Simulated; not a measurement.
## S_i (4-fold void) (−2) in a 54-atom cell of CdS (F-43m)

How does the lattice of CdS (F-43m) respond to S_i (4-fold void) at charge −2, and which states lie at the filling edge? The model is a cell of 54 host atoms with 1 S put in.

Method: plane-wave PAW DFT, r2SCAN; relaxation and single points of a defect supercell at fixed charge in a uniform background.

## Step 1: Set-up

The cell holds 55 atoms: 27 Cd and 28 S. Cell: a = 12.471 Å, b = 12.471 Å, c = 12.471 Å, α = 60.0°, β = 60.0°, γ = 60.0°. It derives from CdS (space group F-43m). Nearest the centre at fractional (0.083, 0.750, 0.750): S55 at 0.00 Å, Cd17 at 2.55 Å, Cd13 at 2.55 Å, Cd5 at 2.55 Å, Cd35 at 2.55 Å, S52 at 2.94 Å, S48 at 2.94 Å, S54 at 2.94 Å. The cell carries charge −2.

Screening for the image-charge correction: ε∞ = 6.49, ε0 = 10.34, computed on the host (DFPT, PBEsol, on the r2SCAN cell), and a cell off the functional's own equilibrium shifts the ionic part.

The cell's shortest repeat is 12.5 Å.

## Step 2: Relaxation, r2SCAN

Each atom starts 0.05 Å or so off its site in a random direction: a symmetric start keeps its symmetry, and would miss off-centre moves and Jahn–Teller distortions. Forces are taken at one point at (¼, ¼, ¼). The cell holds 2 electrons more than the neutral one, with a uniform background that keeps it neutral on the whole.

File qm2.relax/input.yaml:

```yaml
crystal:
  lattice:
    - [0.0, 8.81802939, 8.81802939]
    - [8.81802939, 0.0, 8.81802939]
    - [8.81802939, 8.81802939, 0.0]
  atoms:
    - { symbol: Cd, position: [0.0, 0.0, 0.0] }
    - { symbol: S, position: [0.25, 0.25, 0.25] }
    - { symbol: Cd, position: [0.0, 0.0, 0.33333333] }
    - { symbol: S, position: [0.25, 0.25, 0.58333333] }
    - { symbol: Cd, position: [0.0, 0.0, 0.66666667] }
    - { symbol: S, position: [0.25, 0.25, 0.91666667] }
    - { symbol: Cd, position: [0.0, 0.33333333, 0.0] }
    - { symbol: S, position: [0.25, 0.58333333, 0.25] }
    - { symbol: Cd, position: [0.0, 0.33333333, 0.33333333] }
    - { symbol: S, position: [0.25, 0.58333333, 0.58333333] }
    - { symbol: Cd, position: [0.0, 0.33333333, 0.66666667] }
    - { symbol: S, position: [0.25, 0.58333333, 0.91666667] }
    - { symbol: Cd, position: [0.0, 0.66666667, 0.0] }
    - { symbol: S, position: [0.25, 0.91666667, 0.25] }
    - { symbol: Cd, position: [0.0, 0.66666667, 0.33333333] }
    - { symbol: S, position: [0.25, 0.91666667, 0.58333333] }
    - { symbol: Cd, position: [0.0, 0.66666667, 0.66666667] }
    - { symbol: S, position: [0.25, 0.91666667, 0.91666667] }
    - { symbol: Cd, position: [0.33333333, 0.0, 0.0] }
    - { symbol: S, position: [0.58333333, 0.25, 0.25] }
    - { symbol: Cd, position: [0.33333333, 0.0, 0.33333333] }
    - { symbol: S, position: [0.58333333, 0.25, 0.58333333] }
    - { symbol: Cd, position: [0.33333333, 0.0, 0.66666667] }
    - { symbol: S, position: [0.58333333, 0.25, 0.91666667] }
    - { symbol: Cd, position: [0.33333333, 0.33333333, 0.0] }
    - { symbol: S, position: [0.58333333, 0.58333333, 0.25] }
    - { symbol: Cd, position: [0.33333333, 0.33333333, 0.33333333] }
    - { symbol: S, position: [0.58333333, 0.58333333, 0.58333333] }
    - { symbol: Cd, position: [0.33333333, 0.33333333, 0.66666667] }
    - { symbol: S, position: [0.58333333, 0.58333333, 0.91666667] }
    - { symbol: Cd, position: [0.33333333, 0.66666667, 0.0] }
    - { symbol: S, position: [0.58333333, 0.91666667, 0.25] }
    - { symbol: Cd, position: [0.33333333, 0.66666667, 0.33333333] }
    - { symbol: S, position: [0.58333333, 0.91666667, 0.58333333] }
    - { symbol: Cd, position: [0.33333333, 0.66666667, 0.66666667] }
    - { symbol: S, position: [0.58333333, 0.91666667, 0.91666667] }
    - { symbol: Cd, position: [0.66666667, 0.0, 0.0] }
    - { symbol: S, position: [0.91666667, 0.25, 0.25] }
    - { symbol: Cd, position: [0.66666667, 0.0, 0.33333333] }
    - { symbol: S, position: [0.91666667, 0.25, 0.58333333] }
    - { symbol: Cd, position: [0.66666667, 0.0, 0.66666667] }
    - { symbol: S, position: [0.91666667, 0.25, 0.91666667] }
    - { symbol: Cd, position: [0.66666667, 0.33333333, 0.0] }
    - { symbol: S, position: [0.91666667, 0.58333333, 0.25] }
    - { symbol: Cd, position: [0.66666667, 0.33333333, 0.33333333] }
    - { symbol: S, position: [0.91666667, 0.58333333, 0.58333333] }
    - { symbol: Cd, position: [0.66666667, 0.33333333, 0.66666667] }
    - { symbol: S, position: [0.91666667, 0.58333333, 0.91666667] }
    - { symbol: Cd, position: [0.66666667, 0.66666667, 0.0] }
    - { symbol: S, position: [0.91666667, 0.91666667, 0.25] }
    - { symbol: Cd, position: [0.66666667, 0.66666667, 0.33333333] }
    - { symbol: S, position: [0.91666667, 0.91666667, 0.58333333] }
    - { symbol: Cd, position: [0.66666667, 0.66666667, 0.66666667] }
    - { symbol: S, position: [0.91666667, 0.91666667, 0.91666667] }
    - { symbol: S, position: [0.083333, 0.75, 0.75] }
  host:
    repeats: [3, 3, 3]
    atoms:
      - { symbol: Cd, position: [0.0, 0.0, 0.0] }
      - { symbol: S, position: [0.75, 0.75, 0.75] }
total_charge: -2
basis:
  ecutwfc: 500
  xc_grid: 2
hamiltonian:
  xc: r2scan
  pseudopotentials: { kind: paw, paw: { folder: soft_1 } }
kpoints:
  mp_grid: { grid: [1, 1, 1], shift: [0.25, 0.25, 0.25] }
scf:
  occupations: { method: fixed }
  max_iter: 60
output:
  forces: true
  charged_corrections:
    epsilon: 6.49
    static_epsilon: 10.34
    defect_position: [0.083333, 0.75, 0.75]
relax:
  f_tol: 0.02
  max_steps: 80
  random_displacement: { amplitude: 0.05, seed: 8808 }
checkpoint:
  write: "../qm2.relax.run"
  compress: false
  write_wavefunctions: true
  write_every: 100000
```

The run is started by

```sh
dft run input.yaml --threads 6 --pin off --max-ram 37683MiB --backend cuda --events-out ev --progress --plain --runs-dir out
```

Numbers of over 12 decimals in the logs are rounded to 6 here.

The program printed:

```text
[... repeated set-up lines and file paths are left out, and long positions are rounded to six places ...]
Engine: dft, x86_64-unknown-linux-gnu
Pseudopotentials: kind: paw
Pseudopotential: Cd, paw, valence charge 20, recommended cutoff 500 eV (meta_gga), soft_1/Cd.paw
Pseudopotential: S, paw, valence charge 6, recommended cutoff 500 eV (meta_gga), soft_1/S.paw
Functional definition: r2SCAN
  parameter k0 = 0.174
  parameter k1 = 0.065
  parameter a1 = 4.9479
  exchange = r2scan_x(k0 = k0, k1 = k1, a1 = a1)
  correlation = r2scan_c
device memory: the entry about to start is reckoned to put 6.5 GiB on a device that reports 68.1 GiB free
GPU FFT provider: cuFFT
GPU libraries: cuBLAS 13.8.2, cuFFT 12.4.0, cuSOLVER 12.3.4
Crystal: 55 atoms, lattice volume = 1371.338 Å³
Basis set: ecut = 500 eV, 34717 PW (Γ), exchange–correlation on 192×192×192 points (8 copies of the dense FFT grid, shifted against one another)
Bands: 426, of which v1, the nominal top of the filled ones, is band 355 counted from 1 (354 counted from 0)
Symmetry: 1 space group operations
k-points: 1
Non-local potential: Cd, projectors of the file, l = 0: 3, l = 1: 2, l = 2: 2, l = 3: 1
Non-local potential: S, projectors of the file, l = 0: 2, l = 1: 2, l = 2: 1
PAW form: soft (Blöchl's): semilocal exchange-correlation on the pseudo side does not see the compensation charge
PAW frozen core: Cd, regenerated for the run's functional (the file was generated under x = pbe(κ = 0.804, μ = 0.219515), c = pbe(β = 0.066725))
PAW frozen core: S, regenerated for the run's functional (the file was generated under x = pbe(κ = 0.804, μ = 0.219515), c = pbe(β = 0.066725))
PAW one-centre angular grid: Cd, 590 points (default); XC on 160 Gauss nodes
PAW one-centre angular grid: S, 302 points (default); XC on 160 Gauss nodes
Initial density: superposition of atomic densities (chi_scale 0.1, normalization cell, long waves kept (reshape's long-wave potential 0.16 eV rms))
Initial wavefunctions: pseudopotential atomic-orbital guess
GPU buffer pool allocated for 884736 grid points (all kernels)
GPU transforms: local potential: pruned to the plane-wave sphere, on 90×90×90; band sums: pruned to the plane-wave sphere, on 96×96×96
Functional: x = r2scan, c = r2scan; τ floored in thin density (d = 2e-4 eV/Å³)
iter 1 solved again at ethr=1.41e-3 eV; its pass at ethr=3.10e-3 eV (dr2=1.00e1 eV) is discarded
SCF iter   1: F=—  HF=-248625.635084 eV  |F-HF|=—  |Δ(HF+E_count)|=         —  Δρ=2.76e-2  dr2=1.00e1  dr2_τ=6.78e-1  ethr=1.41e-3  ⟨swp⟩=1.0  Hψ=1709  notcnv=0  defer=62
preconditioner: auto → Resta (q_TF=auto, 2.445 Å⁻¹)  ε∞=4.4  [insulator: Δε(μ)=0.586 eV  Ē_g=12.045 eV  n_scr=330 (ndim 8)  ℏωp=22.3 eV  f_vac=0.078  ε∞_Penn≈4.4]
SCF iter   2: F=—  HF=-248625.955101 eV  |F-HF|=—  |Δ(HF+E_count)|=   3.20e-1  Δρ=1.59e-2  dr2=2.97e0  dr2_τ=1.72e-1  ethr=1.41e-3  ⟨swp⟩=2.0  Hψ=586  notcnv=0  defer=69
SCF iter   3: F=—  HF=-248626.422315 eV  |F-HF|=—  |Δ(HF+E_count)|=   4.67e-1  Δρ=3.54e-3  dr2=2.18e-1  dr2_τ=1.21e-2  ethr=4.19e-4  ⟨swp⟩=2.0  Hψ=541  notcnv=0  defer=69
SCF iter   4: F=—  HF=-248626.448413 eV  |F-HF|=—  |Δ(HF+E_count)|=   2.61e-2  Δρ=1.00e-3  dr2=2.79e-2  dr2_τ=1.58e-3  ethr=3.08e-5  ⟨swp⟩=3.0  Hψ=592  notcnv=0  defer=69
SCF iter   5: F=—  HF=-248626.442151 eV  |F-HF|=—  |Δ(HF+E_count)|=   6.26e-3  Δρ=4.42e-4  dr2=5.42e-3  dr2_τ=1.94e-4  ethr=3.93e-6  ⟨swp⟩=2.0  Hψ=696  notcnv=0  defer=69
SCF iter   6: F=—  HF=-248626.461871 eV  |F-HF|=—  |Δ(HF+E_count)|=   1.97e-2  Δρ=1.90e-4  dr2=6.67e-4  dr2_τ=4.57e-5  ethr=7.63e-7  ⟨swp⟩=2.0  Hψ=585  notcnv=0  defer=69
SCF iter   7: F=—  HF=-248626.461916 eV  |F-HF|=—  |Δ(HF+E_count)|=   4.44e-5  Δρ=4.56e-5  dr2=4.31e-5  dr2_τ=1.44e-6  ethr=9.40e-8  ⟨swp⟩=2.0  Hψ=610  notcnv=0  defer=69
SCF iter   8: F=-248626.461934 eV  HF=-248626.461934 eV  |F-HF|=4.18e-7  |Δ(HF+E_count)|=   1.80e-5  Δρ=1.02e-5  dr2=2.29e-6  dr2_τ=1.12e-7  ethr=1.41e-9  ⟨swp⟩=5.0  Hψ=1388  notcnv=0
SCF 1 converged in 8 iterations: F = -248626.461934 eV  dr2 = 2.29e-6
  greatest PAW one-centre occupation: 1.002 electrons in one spin orbital (limit 2), on the Cd atom at site 20 (counted from 0), in its partial waves of l = 0
relax step   1: F+E_penalty+E_count = -248626.46193426 eV  Δ(F+E_penalty+E_count) = +0.000e0 eV  max|allowed force component| = 2.818e0 eV/Å  Δτ_max = 0.0000 Å  (8 SCF iters, dr2 threshold 1.00e-5 eV, accepted)
[... the SCF cycles and remarks between the steps are left out from here to the last step ...]
relax step   2: F+E_penalty+E_count = -248628.40774859 eV  Δ(F+E_penalty+E_count) = -1.946e0 eV  max|allowed force component| = 9.973e-1 eV/Å  Δτ_max = 0.1951 Å  (6 SCF iters, dr2 threshold 1.00e-4 eV, accepted)
relax step   3: F+E_penalty+E_count = -248628.83432497 eV  Δ(F+E_penalty+E_count) = -4.266e-1 eV  max|allowed force component| = 2.198e-1 eV/Å  Δτ_max = 0.1747 Å  (6 SCF iters, dr2 threshold 6.22e-5 eV, accepted)
relax step   4: F+E_penalty+E_count = -248628.86252876 eV  Δ(F+E_penalty+E_count) = -2.820e-2 eV  max|allowed force component| = 3.976e-2 eV/Å  Δτ_max = 0.0402 Å  (6 SCF iters, dr2 threshold 3.02e-6 eV, accepted)
relax step   5: F+E_penalty+E_count = -248628.86279251 eV  Δ(F+E_penalty+E_count) = -2.638e-4 eV  max|allowed force component| = 3.396e-2 eV/Å  Δτ_max = 0.0175 Å  (6 SCF iters, accepted)
relax step   6: F+E_penalty+E_count = -248628.86348850 eV  Δ(F+E_penalty+E_count) = -6.960e-4 eV  max|allowed force component| = 2.392e-2 eV/Å  Δτ_max = 0.0197 Å  (7 SCF iters, accepted)
relax step   7: F+E_penalty+E_count = -248628.86275690 eV  Δ(F+E_penalty+E_count) = +7.316e-4 eV  max|allowed force component| = 4.268e-2 eV/Å  Δτ_max = 0.0289 Å  (7 SCF iters, rejected (line search))
SCF iter   1: F=—  HF=-248628.824114 eV  |F-HF|=—  |Δ(HF+E_count)|=         —  Δρ=4.08e-4  dr2=1.32e-3  dr2_τ=4.04e-2  ethr=1.68e-6  ⟨swp⟩=5.0  Hψ=1063  notcnv=0  defer=69
SCF iter   2: F=—  HF=-248628.845330 eV  |F-HF|=—  |Δ(HF+E_count)|=   2.12e-2  Δρ=2.15e-4  dr2=4.73e-4  dr2_τ=3.25e-5  ethr=1.86e-7  ⟨swp⟩=3.0  Hψ=851  notcnv=0  defer=69
SCF iter   3: F=—  HF=-248628.844837 eV  |F-HF|=—  |Δ(HF+E_count)|=   4.93e-4  Δρ=1.16e-4  dr2=1.53e-4  dr2_τ=8.58e-6  ethr=6.66e-8  ⟨swp⟩=2.0  Hψ=696  notcnv=0  defer=69
SCF iter   4: F=—  HF=-248628.845887 eV  |F-HF|=—  |Δ(HF+E_count)|=   1.05e-3  Δρ=1.40e-5  dr2=3.54e-6  dr2_τ=2.02e-7  ethr=2.16e-8  ⟨swp⟩=2.0  Hψ=696  notcnv=0  defer=62
SCF iter   5: F=—  HF=-248628.864396 eV  |F-HF|=—  |Δ(HF+E_count)|=   1.85e-2  Δρ=5.49e-6  dr2=4.46e-7  dr2_τ=2.13e-8  ethr=4.99e-10  ⟨swp⟩=2.0  Hψ=696  notcnv=0  defer=62
SCF iter   6: F=-248628.864397 eV  HF=-248628.864397 eV  |F-HF|=2.78e-8  |Δ(HF+E_count)|=   1.74e-7  Δρ=2.41e-6  dr2=6.57e-8  dr2_τ=3.45e-9  ethr=1.41e-11  ⟨swp⟩=5.0  Hψ=1494  notcnv=0
SCF 8 converged in 6 iterations: F = -248628.864397 eV  dr2 = 6.57e-8
relax step   8: F+E_penalty+E_count = -248628.86439655 eV  Δ(F+E_penalty+E_count) = -9.081e-4 eV  max|allowed force component| = 7.512e-3 eV/Å  Δτ_max = 0.0138 Å  (6 SCF iters, accepted)
NSCF: frozen V_eff on 1 k-points
the band table was solved once a step of the walk had ended and its energy, with any forces and stress, was formed, with the checks that follow a solve (2337 applications of the Hamiltonian). They found nothing against the state; [...]
iter 1 solved again at ethr=9.33e-12 eV; its pass at ethr=3.10e-3 eV (dr2=6.62e-8 eV) is discarded
SCF iter   1: F=—  HF=-248628.864397 eV  |F-HF|=—  |Δ(HF+E_count)|=         —  Δρ=2.41e-6  dr2=6.56e-8  dr2_τ=3.45e-9  ethr=9.33e-12  ⟨swp⟩=2.0  Hψ=1537  notcnv=0
SCF iter   2: F=-248628.864397 eV  HF=-248628.864397 eV  |F-HF|=6.96e-9  |Δ(HF+E_count)|=   7.04e-9  Δρ=8.73e-7  dr2=1.40e-8  dr2_τ=6.22e-10  ethr=9.24e-12  ⟨swp⟩=4.0  Hψ=1222  notcnv=0
SCF 9 converged in 2 iterations: F = -248628.864397 eV  dr2 = 1.40e-8
NSCF: frozen V_eff on 1 k-points
the band table was solved once a step of the walk had ended and its energy, with any forces and stress, was formed, with the checks that follow a solve (1667 applications of the Hamiltonian). They found nothing against the state; [...]
SCF converged after 2 iterations
Free energy (F): -248628.864397 eV
Harris-Foulkes:  -248628.864397 eV  (|F-HF|=6.96e-9)
Internal energy: -248628.864397 eV  (E = F + TS)
E sigma→0 (E₀):  -248628.864397 eV
Fermi energy:    7.476539 eV
--- Per-component energies (eV) ---
  E_band       = -14474.864731
  E_kinetic    = 14884.815409
  E_local      = -110018.129503  (includes V_loc(G=0)·N_el)
  E_nonlocal   = 4247.944542
  E_hartree    = 50095.694164
  E_xc         = -6384.678462
  E_vxc        = -8372.426890  (∫ρ·V_xc dr)
  E_paw        = -128570.017475  (= ΣΔE_a)
  E_vpaw       = -15928.973656  (= ΣTr[D̂ρ^β])
  E_aug_tail   = 0.000390  (compensation charges beyond the density's cutoff)
  E_vtau       = 520.516153  (kinetic-family band-sum trace: ∫τ·v_τ [+ j·A + Jᵃ·Aᵃ] dr)
  E_ewald      = -72866.171345
  E_core_change = -18.322116  (= ΣΔE_core)
  E_smearing   = -0.000000  (= −TS)
  E_closure    = -0.000000  (closes the sum)
  E_deformation_potential = -25.304537  (in the stress; not in F)
  Σ components = -248628.864397   (vs F -248628.864397, Δ=0.00e0)
--- Forces (eV/Å), atoms counted from 1 ---
  atom   1  Cd     0.00052953     0.00112874     0.00064810
  atom   2  S      0.00037593     0.00109970     0.00049916
  [... 2 atoms left out ...]
  atom   5  Cd     0.00143158     0.00217466     0.00024693
  [... 4 atoms left out ...]
  atom  10  S     -0.00469469     0.00054242     0.00070875
  [... 1 atom left out ...]
  atom  12  S     -0.00009513    -0.00544872     0.00033501
  atom  13  Cd    -0.00115164    -0.00069212     0.00351648
  [... 3 atoms left out ...]
  atom  17  Cd    -0.00370767    -0.00386646    -0.00340624
  [... 17 atoms left out ...]
  atom  35  Cd     0.00294603     0.00034930    -0.00023730
  [... 12 atoms left out ...]
  atom  48  S      0.00038860     0.00048602    -0.00363399
  [... 3 atoms left out ...]
  atom  52  S      0.00032147    -0.00527711     0.00053492
  [... 1 atom left out ...]
  atom  54  S     -0.00626480     0.00056644    -0.00001999
  atom  55  S      0.00661070     0.00750112     0.00355057
  max |Σ_I F_I| component: 2.57e-3 eV/Å
--- Charged-cell corrections in eV (Makov–Payne, q = -2.000 e, ε = 10.340) ---
  F (periodic)     = -248628.864397  (uncorrected; the corrections below are reported, never added to it)
  E_corr1          = +0.724079  (monopole, q²α_M/2εL)
  F Makov-Payne    = -248628.140317  (F + E_corr1; no measured alignment; for a localised charge, not one spread in a band: unchecked)
  no potential alignment in this run, which stands beside a crystal: run the host's input off dft write-host-input, and read the two finished runs by dft place-levels (neither reads a slab, a wire or a sheet, whose cell leaves a vacuum)
--- Band table (eV) ---
  k-point 0: bands = ["-97.7996", "-97.7974", "-97.7974", "-97.7974", [... 418 left out ...] "14.1405", "14.2154", "14.2159", "14.2504"]
--- Relaxed structure (8 steps of the walk, 7 accepted, 0 SCFs on fresh bases) ---
  F+E_penalty+E_count = -248628.86439655 eV   max|allowed force component| = 7.512e-3 eV/Å
  atoms:
    - { symbol: Cd, position: [-0.001554, 0.001505, 0.002789] }
    - { symbol: S, position: [0.247640, 0.250576, 0.251882] }
    [... 2 atoms left out ...]
    - { symbol: Cd, position: [0.001099, -0.006795, 0.668998] }
    [... 4 atoms left out ...]
    - { symbol: S, position: [0.265844, 0.567525, 0.568928] }
    [... 1 atom left out ...]
    - { symbol: S, position: [0.265179, 0.565409, 0.933203] }
    - { symbol: Cd, position: [0.001007, 0.667660, -0.005242] }
    [... 3 atoms left out ...]
    - { symbol: Cd, position: [0.002756, 0.669293, 0.670897] }
    [... 17 atoms left out ...]
    - { symbol: Cd, position: [0.326697, 0.667552, 0.669049] }
    [... 12 atoms left out ...]
    - { symbol: S, position: [0.900866, 0.567538, 0.933979] }
    [... 3 atoms left out ...]
    - { symbol: S, position: [0.901036, 0.932389, 0.568894] }
    [... 1 atom left out ...]
    - { symbol: S, position: [0.898851, 0.931820, 0.933136] }
    - { symbol: S, position: [0.083691, 0.750214, 0.751744] }
```

Wall time 16 s (1 × NVIDIA H100 80GB HBM3 with 6 threads of AMD EPYC 7R13 (Zen 3), shared host); peak memory 2.3 GiB; 22 s of CPU time.

The steps of the relaxation:

```tsv
step	energy less that of the first step (eV)	largest force component (eV/Å)
1	0.0000	2.8176
2	-1.9458	0.9973
3	-2.3724	0.2198
4	-2.4006	0.0398
5	-2.4009	0.0340
6	-2.4016	0.0239
7	-2.4008	0.0427
8	-2.4025	0.0075
```

Relaxation step 7 was tried and not accepted.

The atoms that moved most (Å, from the sites as typed, ahead of the random displacement, the mean shift of all atoms taken out):

```tsv
atom	dx	dy	dz	length
S12	-0.014	0.278	-0.015	0.278
S54	0.277	-0.014	-0.014	0.278
S16	-0.016	-0.015	0.276	0.277
S48	0.012	0.011	-0.269	0.269
S10	-0.268	0.011	0.010	0.268
S52	0.010	-0.267	0.010	0.268
Cd17	0.059	0.060	0.057	0.101
S46	0.043	0.043	0.042	0.074
```

The largest force component ends at 0.0075 eV/Å, within the tolerance of 0.02 eV/Å. The energy fell by 2.40 eV, counted from the randomly displaced start.

Neighbours of S55 at the end:

```tsv
atom	distance (Å)
Cd17	2.471
Cd5	2.474
Cd35	2.475
Cd13	2.475
S12	3.201
S16	3.201
S54	3.201
S48	3.223
S52	3.223
S10	3.223
```

(Continued in part 2 of 2.)

[Logs are printed without paths, hosts, clocks, repeated set-up lines and the standing remarks that a program may print on its own settings, such as how far it seeks lower states.]

[Hosts, paths, dates, database ids (printed as entryN), source tags and the programs' standing remarks are cut or masked in the printed files.]

[A defect's name tells the site on which it was built; relaxed atoms can leave that site.]

[For some hosts the program warned that the k-mesh of the response run may be too coarse for force constants and the static dielectric constant; such warnings are not shown here.]
